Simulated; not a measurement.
# Polarisability and absorbance of two-dimensional TiSe2 (model structure)

Aim: how much light one layer of TiSe2 (model structure) absorbs, and at which energies. The structure is a model built here, which may or may not match a known phase.

Main program and level: unnamed code; DFT, PBE, plane-wave PAW, default files, scalar-relativistic, independent-particle optical response without local fields.

## 1. Set-up

The cell holds 3 atoms: 2 Se and 1 Ti. Cell: a = 3.592 Å, b = 6.222 Å, c = 30.260 Å, α = 90.0°, β = 90.0°, γ = 30.0°. All S replaced by Se in a single layer of TiS2. Vacuum lies along c. The height across the vacuum is the one that the program set for its solve, not the one typed.

## 2. Relaxation

The structure was built or cut out here, so it is relaxed before any spectrum is computed.

This step: DFT, PBE, plane-wave PAW, default files, scalar-relativistic, relaxation.

Input file input.yaml:

```yaml
crystal:
  lattice:
    - [3.59247676, 0.0, 0.0]
    - [5.38871512, 3.11117612, 0.0]
    - [0.0, 0.0, 19.01053585]
  atoms:
    - { symbol: Se, position: [0.0, 0.33333333, 0.41504123] }
    - { symbol: Se, position: [0.0, 0.33333333, 0.58495877] }
    - { symbol: Ti, position: [0.0, 0.0, 0.5] }
  periodic: [true, true, false]
kpoints:
  mp_grid: { grid: [14, 14, 1] }
scf:
  occupations: { method: fermi_dirac, width: 0.05 }
hamiltonian:
  xc: pbe
  pseudopotentials: { kind: paw }
output:
  forces: true
  stress: true
relax:
  f_tol: 0.02
  max_steps: 50
  cell: {}
```

Started as:

```bash
$ dft run input.yaml --threads 4 --pin off --max-ram 8192MiB --backend cpu --events-out ev --progress --plain --runs-dir out
```

Numbers of over 12 decimals in the logs are rounded to 6 here.

Output:

```text
Warning: crystal.periodic: the lattice vector that does not repeat stood 0.000° off the slab's normal, 19.011 Å along it as the deck builds it. The run solves the slab on a vector along the normal, 30.260 Å long, with every atom where it was (on the deck's vector they left 15.78 Å outside them, and the widest stretch free of ions among them is 1.62 Å). A fractional position that the run reports is one of the run's ce [...]
Warning: the atoms were moved onto the symmetric positions of the space group found under crystal.symmetry.tolerance 1.0e-5 (fractional; no operation is sought that the atoms, as they stand in a round, miss by more than twice it, and no atom is moved by as much as it), and the run uses the moved positions. Before a round's move an operation carried an atom to 2.39e-8 Å from where it should land, the largest such dist [...]
crystal.periodic: the lattice vector that does not repeat stood 0.000° off the slab's normal, 19.011 Å along it as the deck builds it. The run solves the slab on a vector along the normal, 30.260 Å long, with every atom where it was (on the deck's vector they left 15.78 Å outside them, and the widest stretch free of ions among them is 1.62 Å). A fractional position that the run reports is one of the run's cell, which [...]
Engine: dft, x86_64-unknown-linux-gnu
Pseudopotentials: kind: paw
Pseudopotential: Se, paw, valence charge 16, recommended cutoff 420 eV (normal), Se.paw
Pseudopotential: Ti, paw, valence charge 12, recommended cutoff 420 eV (normal), Ti.paw
Functional definition: PBE
  parameter kappa = 0.804
  parameter beta = 0.066725
  exchange = pbe_x(kappa = kappa, mu = beta*pi^2/3)
  correlation = pbe_c(beta = beta)
Crystal: 3 atoms, lattice volume = 338.216 Å³
Basis set: ecut = 420 eV, 6485 PW (Γ), exchange–correlation on 50×90×432 points (8 copies of the dense FFT grid, shifted against one another)
Bands: 27, of which v1, the nominal top of the filled ones, is band 22 counted from 1 (21 counted from 0)
Symmetry: 12 space group operations
Space group: P-6m2 (ITA 187), of the structure as read, at distance tolerance 7.0e-5 Å
k-points: 24 of 196 (time reversal used)
Non-local potential: Se, projectors of the file, l = 0: 2, l = 1: 2, l = 2: 3, l = 3: 1
Non-local potential: Ti, projectors of the file, l = 0: 3, l = 1: 2, l = 2: 3, l = 3: 1
PAW form: soft (Blöchl's): semilocal exchange-correlation on the pseudo side does not see the compensation charge
PAW one-centre angular grid: Se, 590 points (default); XC on 64 Gauss nodes
PAW one-centre angular grid: Ti, 590 points (default); XC on 64 Gauss nodes
Initial density: superposition of atomic densities (neutral atoms: chi_scale 0, normalization atom), corrected by the library's trained network
Initial wavefunctions: pseudopotential atomic-orbital guess
Functional: x = pbe(κ = 0.804, μ = 0.219515), c = pbe(β = 0.066725)
SCF iter   1: F=—  HF=-13440.780499 eV  |F-HF|=—  |Δ(HF+E_count)|=         —  Δρ=2.71e-3  dr2=2.32e-2  ethr=1.77e-3  ⟨swp⟩=11.3  Hψ=3671  notcnv=0
preconditioner: auto → Resta (q_TF=auto, 1.942 Å⁻¹)  ε∞=2.5  [insulator: Δε(μ)=0.691 eV  Ē_g=6.697 eV  σ=0.050 eV  W_gap=1.00  n_scr=18 (ndim 8)  ℏωp=8.1 eV  f_vac=0.771  D(μ)=0.01/eV (n_scr^D=0)  ε∞_Penn≈2.5  vacuum switching on, ρ_ref=3.3e-3 e/Å³]
SCF iter   2: F=—  HF=-13440.780033 eV  |F-HF|=—  |Δ(HF+E_count)|=   4.66e-4  Δρ=2.57e-3  dr2=3.03e-2  ethr=5.28e-5  ⟨swp⟩=3.3  Hψ=1522  notcnv=0
SCF iter   3: F=—  HF=-13440.780728 eV  |F-HF|=—  |Δ(HF+E_count)|=   6.95e-4  Δρ=1.98e-3  dr2=2.85e-2  ethr=5.28e-5  ⟨swp⟩=2.2  Hψ=958  notcnv=0
SCF iter   4: F=—  HF=-13440.778666 eV  |F-HF|=—  |Δ(HF+E_count)|=   2.06e-3  Δρ=6.47e-4  dr2=1.30e-3  ethr=5.28e-5  ⟨swp⟩=2.4  Hψ=851  notcnv=0
SCF iter   5: F=—  HF=-13440.779231 eV  |F-HF|=—  |Δ(HF+E_count)|=   5.65e-4  Δρ=7.86e-5  dr2=1.92e-5  ethr=2.96e-6  ⟨swp⟩=2.6  Hψ=902  notcnv=0
SCF iter   6: F=—  HF=-13440.779279 eV  |F-HF|=—  |Δ(HF+E_count)|=   4.85e-5  Δρ=2.68e-5  dr2=2.27e-6  ethr=4.35e-8  ⟨swp⟩=3.1  Hψ=1341  notcnv=0
SCF iter   7: F=—  HF=-13440.779281 eV  |F-HF|=—  |Δ(HF+E_count)|=   1.52e-6  Δρ=1.22e-5  dr2=1.05e-6  ethr=5.16e-9  ⟨swp⟩=3.1  Hψ=1141  notcnv=0
SCF iter   8: F=-13440.779281 eV  HF=-13440.779281 eV  |F-HF|=2.10e-8  |Δ(HF+E_count)|=   4.77e-8  Δρ=2.14e-6  dr2=9.82e-9  ethr=2.27e-10  ⟨swp⟩=5.5  Hψ=3038  notcnv=0
SCF 1 converged in 8 iterations: F = -13440.779281 eV  dr2 = 9.82e-9
  greatest PAW one-centre occupation: 1.000 electrons in one spin orbital (limit 2), on the Se atom at site 1 (counted from 0), in its partial waves of l = 2
relax step   1: F+E_penalty+E_count = -13440.77928078 eV  Δ(F+E_penalty+E_count) = +0.000e0 eV  max|allowed force component| = 2.399e-1 eV/Å  Δτ_max = 0.0000 Å  P = -2.811 N/m  Ω = 338.216 Å³  fix = [c, alpha, beta]  reactions: c -0.000 N/m  (8 SCF iters, dr2 threshold 1.00e-7 eV, accepted)
Crystal: 3 atoms, lattice volume = 321.228 Å³
Basis set: ecut = 420 eV, 6251 PW (Γ), exchange–correlation on 50×90×432 points (8 copies of the dense FFT grid, shifted against one another)
Initial density: handed on by an earlier stage of this run
Initial wavefunctions: those handed on with the density
iter 1 solved again at ethr=1.94e-4 eV; its pass at ethr=3.10e-3 eV (dr2=8.55e-2 eV) is discarded
SCF iter   1: F=—  HF=-13440.843983 eV  |F-HF|=—  |Δ(HF+E_count)|=         —  Δρ=2.66e-3  dr2=8.67e-2  ethr=1.94e-4  ⟨swp⟩=2.2  Hψ=4411  notcnv=0
preconditioner: auto → Resta (q_TF=auto, 1.959 Å⁻¹)  ε∞=2.4  [insulator: Δε(μ)=0.541 eV  Ē_g=6.884 eV  σ=0.050 eV  W_gap=0.99  n_scr=18 (ndim 8)  ℏωp=8.3 eV  f_vac=0.769  D(μ)=0.04/eV (n_scr^D=0)  ε∞_Penn≈2.4  vacuum switching on, ρ_ref=3.4e-3 e/Å³]
SCF iter   2: F=—  HF=-13440.858804 eV  |F-HF|=—  |Δ(HF+E_count)|=   1.48e-2  Δρ=5.83e-3  dr2=2.25e-1  ethr=1.94e-4  ⟨swp⟩=3.1  Hψ=1197  notcnv=0  recentre
SCF iter   3: F=—  HF=-13440.834728 eV  |F-HF|=—  |Δ(HF+E_count)|=   2.41e-2  Δρ=6.64e-4  dr2=5.79e-3  ethr=1.94e-4  ⟨swp⟩=2.8  Hψ=1021  notcnv=0
SCF iter   4: F=—  HF=-13440.833827 eV  |F-HF|=—  |Δ(HF+E_count)|=   9.00e-4  Δρ=2.52e-4  dr2=5.60e-4  ethr=1.32e-5  ⟨swp⟩=3.0  Hψ=1102  notcnv=0
SCF iter   5: F=—  HF=-13440.833740 eV  |F-HF|=—  |Δ(HF+E_count)|=   8.78e-5  Δρ=1.01e-4  dr2=7.83e-5  ethr=1.27e-6  ⟨swp⟩=3.0  Hψ=1072  notcnv=0
SCF iter   6: F=—  HF=-13440.833791 eV  |F-HF|=—  |Δ(HF+E_count)|=   5.17e-5  Δρ=6.12e-5  dr2=4.57e-5  ethr=1.78e-7  ⟨swp⟩=2.8  Hψ=1011  notcnv=0
SCF iter   7: F=—  HF=-13440.833784 eV  |F-HF|=—  |Δ(HF+E_count)|=   7.48e-6  Δρ=1.63e-5  dr2=2.45e-6  ethr=1.04e-7  ⟨swp⟩=2.5  Hψ=877  notcnv=0
SCF iter   8: F=—  HF=-13440.833783 eV  |F-HF|=—  |Δ(HF+E_count)|=   6.97e-7  Δρ=5.93e-6  dr2=4.72e-7  ethr=5.57e-9  ⟨swp⟩=3.4  Hψ=1353  notcnv=0
SCF iter   9: F=-13440.833783 eV  HF=-13440.833783 eV  |F-HF|=5.56e-9  |Δ(HF+E_count)|=   1.04e-7  Δρ=1.01e-6  dr2=9.57e-9  ethr=6.82e-10  ⟨swp⟩=6.3  Hψ=2598  notcnv=0
SCF 2 converged in 9 iterations: F = -13440.833783 eV  dr2 = 9.57e-9
  greatest PAW one-centre occupation: 1.000 electrons in one spin orbital (limit 2), on the Se atom at site 0 (counted from 0), in its partial waves of l = 2
relax step   2: F+E_penalty+E_count = -13440.83378315 eV  Δ(F+E_penalty+E_count) = -5.450e-2 eV  max|allowed force component| = 8.890e-2 eV/Å  Δτ_max = 0.0047 Å  P = -0.122 N/m  Ω = 321.228 Å³  energy of the carried Pulay correction = +2.345e-4 eV  fix = [c, alpha, beta]  reactions: c -0.000 N/m  (9 SCF iters, dr2 threshold 3.00e-7 eV, accepted)
Crystal: 3 atoms, lattice volume = 317.679 Å³
Basis set: ecut = 420 eV, 6215 PW (Γ), exchange–correlation on 50×90×432 points (8 copies of the dense FFT grid, shifted against one another)
iter 1 solved again at ethr=3.13e-6 eV; its pass at ethr=3.10e-3 eV (dr2=1.38e-3 eV) is discarded
SCF iter   1: F=—  HF=-13440.831831 eV  |F-HF|=—  |Δ(HF+E_count)|=         —  Δρ=6.39e-4  dr2=1.27e-3  ethr=3.13e-6  ⟨swp⟩=3.5  Hψ=4450  notcnv=0
preconditioner: auto → Resta (q_TF=auto, 1.962 Å⁻¹)  ε∞=2.4  [insulator: Δε(μ)=0.547 eV  Ē_g=6.936 eV  σ=0.050 eV  W_gap=0.99  n_scr=18 (ndim 8)  ℏωp=8.3 eV  f_vac=0.768  D(μ)=0.02/eV (n_scr^D=0)  ε∞_Penn≈2.4  vacuum switching on, ρ_ref=3.5e-3 e/Å³]
SCF iter   2: F=—  HF=-13440.831726 eV  |F-HF|=—  |Δ(HF+E_count)|=   1.05e-4  Δρ=4.96e-4  dr2=1.45e-3  ethr=2.88e-6  ⟨swp⟩=2.1  Hψ=870  notcnv=0
SCF iter   3: F=—  HF=-13440.831693 eV  |F-HF|=—  |Δ(HF+E_count)|=   3.30e-5  Δρ=4.32e-4  dr2=1.14e-3  ethr=2.88e-6  ⟨swp⟩=2.3  Hψ=828  notcnv=0
SCF iter   4: F=—  HF=-13440.831582 eV  |F-HF|=—  |Δ(HF+E_count)|=   1.11e-4  Δρ=8.45e-5  dr2=3.23e-5  ethr=2.60e-6  ⟨swp⟩=1.8  Hψ=727  notcnv=0
SCF iter   5: F=—  HF=-13440.831632 eV  |F-HF|=—  |Δ(HF+E_count)|=   5.07e-5  Δρ=2.49e-5  dr2=2.51e-6  ethr=7.34e-8  ⟨swp⟩=3.0  Hψ=1000  notcnv=0
SCF iter   6: F=-13440.831633 eV  HF=-13440.831633 eV  |F-HF|=1.45e-8  |Δ(HF+E_count)|=   8.07e-8  Δρ=5.24e-6  dr2=1.81e-7  ethr=6.82e-10  ⟨swp⟩=5.1  Hψ=3251  notcnv=0
SCF 3 converged in 6 iterations: F = -13440.831633 eV  dr2 = 1.81e-7
relax step   3: F+E_penalty+E_count = -13440.83163257 eV  Δ(F+E_penalty+E_count) = +2.151e-3 eV  max|allowed force component| = 1.800e-1 eV/Å  Δτ_max = 0.0257 Å  P = +0.077 N/m  Ω = 317.679 Å³  energy of the carried Pulay correction = +2.850e-4 eV  fix = [c, alpha, beta]  (6 SCF iters, dr2 threshold 3.00e-7 eV, rejected (line search))
[...]
relax step   4: F+E_penalty+E_count = -13440.83479154 eV  Δ(F+E_penalty+E_count) = -1.008e-3 eV  max|allowed force component| = 5.241e-4 eV/Å  Δτ_max = 0.0090 Å  P = +0.002 N/m  Ω = 319.659 Å³  energy of the carried Pulay correction = +2.568e-4 eV  fix = [c, alpha, beta]  reactions: c +0.000 N/m  (9 SCF iters, accepted)
Basis set: ecut = 420 eV, 6227 PW (Γ), exchange–correlation on 48×90×432 points (8 copies of the dense FFT grid, shifted against one another)
Initial wavefunctions: pseudopotential atomic-orbital guess (no wavefunctions were taken with the density)
iter 1 solved again at ethr=1.62e-6 eV; its pass at ethr=3.10e-3 eV (dr2=7.15e-4 eV) is discarded
SCF iter   1: F=—  HF=-13440.834434 eV  |F-HF|=—  |Δ(HF+E_count)|=         —  Δρ=2.11e-5  dr2=2.36e-7  ethr=1.62e-6  ⟨swp⟩=4.9  Hψ=5736  notcnv=0
eigensolver tolerance schedule: the retry pair's looser diagonalisation over-reported the residual by 3025.80 of it (diagonalisation noise at an unbounded share of the residual, at the tolerance the schedule requests for it); recorded, not acted on — ethr = c·dr2/N_el stays at c = 1.0e-1
preconditioner: auto → Resta (q_TF=auto, 1.960 Å⁻¹)  ε∞=2.4  [insulator: Δε(μ)=0.603 eV  Ē_g=6.942 eV  σ=0.050 eV  W_gap=1.00  n_scr=18 (ndim 8)  ℏωp=8.3 eV  f_vac=0.769  D(μ)=0.02/eV (n_scr^D=0)  ε∞_Penn≈2.4  vacuum switching on, ρ_ref=3.5e-3 e/Å³]
SCF iter   2: F=—  HF=-13440.834479 eV  |F-HF|=—  |Δ(HF+E_count)|=   4.55e-5  Δρ=1.10e-5  dr2=1.18e-7  ethr=5.37e-10  ⟨swp⟩=5.0  Hψ=1784  notcnv=0
SCF iter   3: F=—  HF=-13440.834479 eV  |F-HF|=—  |Δ(HF+E_count)|=   1.05e-7  Δρ=8.08e-6  dr2=3.36e-7  ethr=2.68e-10  ⟨swp⟩=2.6  Hψ=990  notcnv=0  recentre
SCF iter   4: F=—  HF=-13440.834479 eV  |F-HF|=—  |Δ(HF+E_count)|=   2.05e-8  Δρ=3.65e-6  dr2=4.31e-8  ethr=2.68e-10  ⟨swp⟩=2.7  Hψ=868  notcnv=0
SCF iter   5: F=—  HF=-13440.834479 eV  |F-HF|=—  |Δ(HF+E_count)|=   3.08e-9  Δρ=5.96e-7  dr2=4.17e-10  ethr=9.79e-11  ⟨swp⟩=1.9  Hψ=795  notcnv=0
SCF iter   6: F=—  HF=-13440.834479 eV  |F-HF|=—  |Δ(HF+E_count)|=  3.42e-10  Δρ=1.84e-7  dr2=7.66e-11  ethr=1.00e-12  ⟨swp⟩=3.3  Hψ=1430  notcnv=0
SCF iter   7: F=-13440.834479 eV  HF=-13440.834479 eV  |F-HF|=2.73e-11  |Δ(HF+E_count)|=    0.00e0  Δρ=5.29e-8  dr2=6.77e-12  ethr=1.00e-12  ⟨swp⟩=9.2  Hψ=3651  notcnv=0
SCF 5 converged in 7 iterations: F = -13440.834479 eV  dr2 = 6.77e-12
relax step   5: F+E_penalty+E_count = -13440.83447924 eV  Δ(F+E_penalty+E_count) = +3.123e-4 eV  max|allowed force component| = 3.983e-4 eV/Å  Δτ_max = 0.0000 Å  P = +0.005 N/m  Ω = 319.659 Å³  fix = [c, alpha, beta]  reactions: c +0.000 N/m  stress off target by 4.89e-3 N/m on what of the cell is left free  SCF on the basis re-selected at this cell (its energy is not comparable with the rows above)  (7 SCF iters)
basis re-selected at this cell: Δ(F+E_penalty+E_count) = +3.123e-4 eV, ΔP = +0.003 N/m vs the last step (what re-selecting the basis moved, of the pressure what is left beyond the Pulay correction that the steps carried, after the strain that the cell walked since its last selection, with what the two solves' SCF thresholds leave and, on support functions, any second-order correction that the steps lacked; it is no measure of the basis error at this ecutwfc). The dense FFT grid was sized anew with the basis: this SCF ran on 24×45×216 points, the steps before it on 25×45×216, so part of this shift can come from that change (see relax.cell in the input reference). [rest of the remark cut]
SCF converged after 7 iterations
Free energy (F): -13440.834479 eV
Harris-Foulkes:  -13440.834479 eV  (|F-HF|=2.73e-11)
Internal energy: -13440.834144 eV  (E = F + TS)
E sigma→0 (E₀):  -13440.834311 eV
Entropy (-TS):   -0.000336 eV (-0.112 meV/atom)
Fermi energy:    -5.865333 eV
--- Per-component energies (eV) ---
  E_band       = -1581.091382
  E_kinetic    = 508.860311
  E_local      = -103226.928102  (includes V_loc(G=0)·N_el)
  E_nonlocal   = -1184.489661
  E_hartree    = 51185.875565
  E_xc         = -306.389146
  E_vxc        = -318.889165  (∫ρ·V_xc dr)
  E_paw        = -4869.259506  (= ΣΔE_a)
  E_vpaw       = 268.605478  (= ΣTr[D̂ρ^β])
  E_aug_tail   = -0.001115  (compensation charges beyond the density's cutoff)
  E_ewald      = 44451.497510
  E_smearing   = -0.000336  (= −TS)
  E_closure    = 0.000000  (closes the sum)
  Σ components = -13440.834479   (vs F -13440.834479, Δ=0.00e0)
--- Forces (eV/Å), atoms counted from 1 ---
  atom   1  Se    -0.00000000    -0.00000000     0.00039834
  atom   2  Se    -0.00000000    -0.00000000    -0.00039834
  atom   3  Ti    -0.00000000     0.00000000     0.00000000
  max |Σ_I F_I| component: 1.41e-16 eV/Å
--- 2D stress c σ (N/m, compression-positive) ---
        0.004890      -0.000000      -0.000000
       -0.000000       0.004890       0.000000
       -0.000000       0.000000       0.000000
  P = ½ c Tr σ = 0.0049 N/m
--- Relaxed structure (4 steps of the walk, 3 accepted, 1 SCFs on fresh bases) ---
  F+E_penalty+E_count = -13440.83447924 eV   max|allowed force component| = 3.983e-4 eV/Å   (the final SCF, on the basis selected at the relaxed cell)
  cell:  # Å, volume = 319.6594 Å³
    - [3.492535, 1.1225770896907134e-8, 0]
    - [5.238802, 3.024624, 0]
    - [0, 0, 30.260447]
  atoms:
    - { symbol: Se, position: [-1.1102230246251565e-16, 0.333333, 0.260600] }
    - { symbol: Se, position: [-1.1102230246251565e-16, 0.333333, 0.367631] }
    - { symbol: Ti, position: [0, -1.2335811063042612e-17, 0.314115] }
```

It took 28 s on 4 threads of AMD EPYC 7R13 (Zen 3), shared host; peak memory 0.83 GiB; 74 s of CPU time.

With the open boundary the program solves in a cell lengthened to 30.3 Å along the normal; volumes below are of that cell.

The steps of the relaxation:

```csv
step,energy less that of the first step (eV),largest force component (eV/Å),volume (Å³)
1,0.0000,0.2399,338.22
2,-0.0545,0.0889,321.23
3,-0.0524,0.1800,317.68
4,-0.0555,0.0005,319.66
5*,-0.0552,0.0004,319.66
```

Relaxation steps marked * repeat the geometry before them on a plane-wave basis chosen anew for their cell, so energy and pressure can jump there. Relaxation step 3 was tried and not accepted.

Forces are held to the 12 operations that the run works with; a distortion that breaks them can't arise in this run.

```
cell as run  before  after  change
      a (Å)   3.592  3.493  -2.8 %
      b (Å)   6.222  6.049  -2.8 %
```

Final coordinates:

```cif
data_structure
_symmetry_space_group_name_H-M 'P 1'
_symmetry_Int_Tables_number 1
_cell_length_a 3.4925
_cell_length_b 6.0492
_cell_length_c 30.2604
_cell_angle_alpha 90.000
_cell_angle_beta 90.000
_cell_angle_gamma 30.000
_cell_volume 319.66
loop_
_atom_site_label
_atom_site_type_symbol
_atom_site_fract_x
_atom_site_fract_y
_atom_site_fract_z
_atom_site_occupancy
Se1 Se 0.00000 0.33333 0.26060 1
Se2 Se 0.00000 0.33333 0.36763 1
Ti3 Ti 0.00000 0.00000 0.31412 1
```

The relaxation ends with a largest force component of 4.0e-4 eV/Å.

(Continued in part 2 of 2.)

[Logs are printed without paths, hosts, clocks, repeated set-up lines and the standing remarks that a program may print on its own settings, such as how far it seeks lower states.]

[Hosts, paths, dates, database ids (printed as entryN), source tags and the programs' standing remarks are cut or masked in the printed files.]
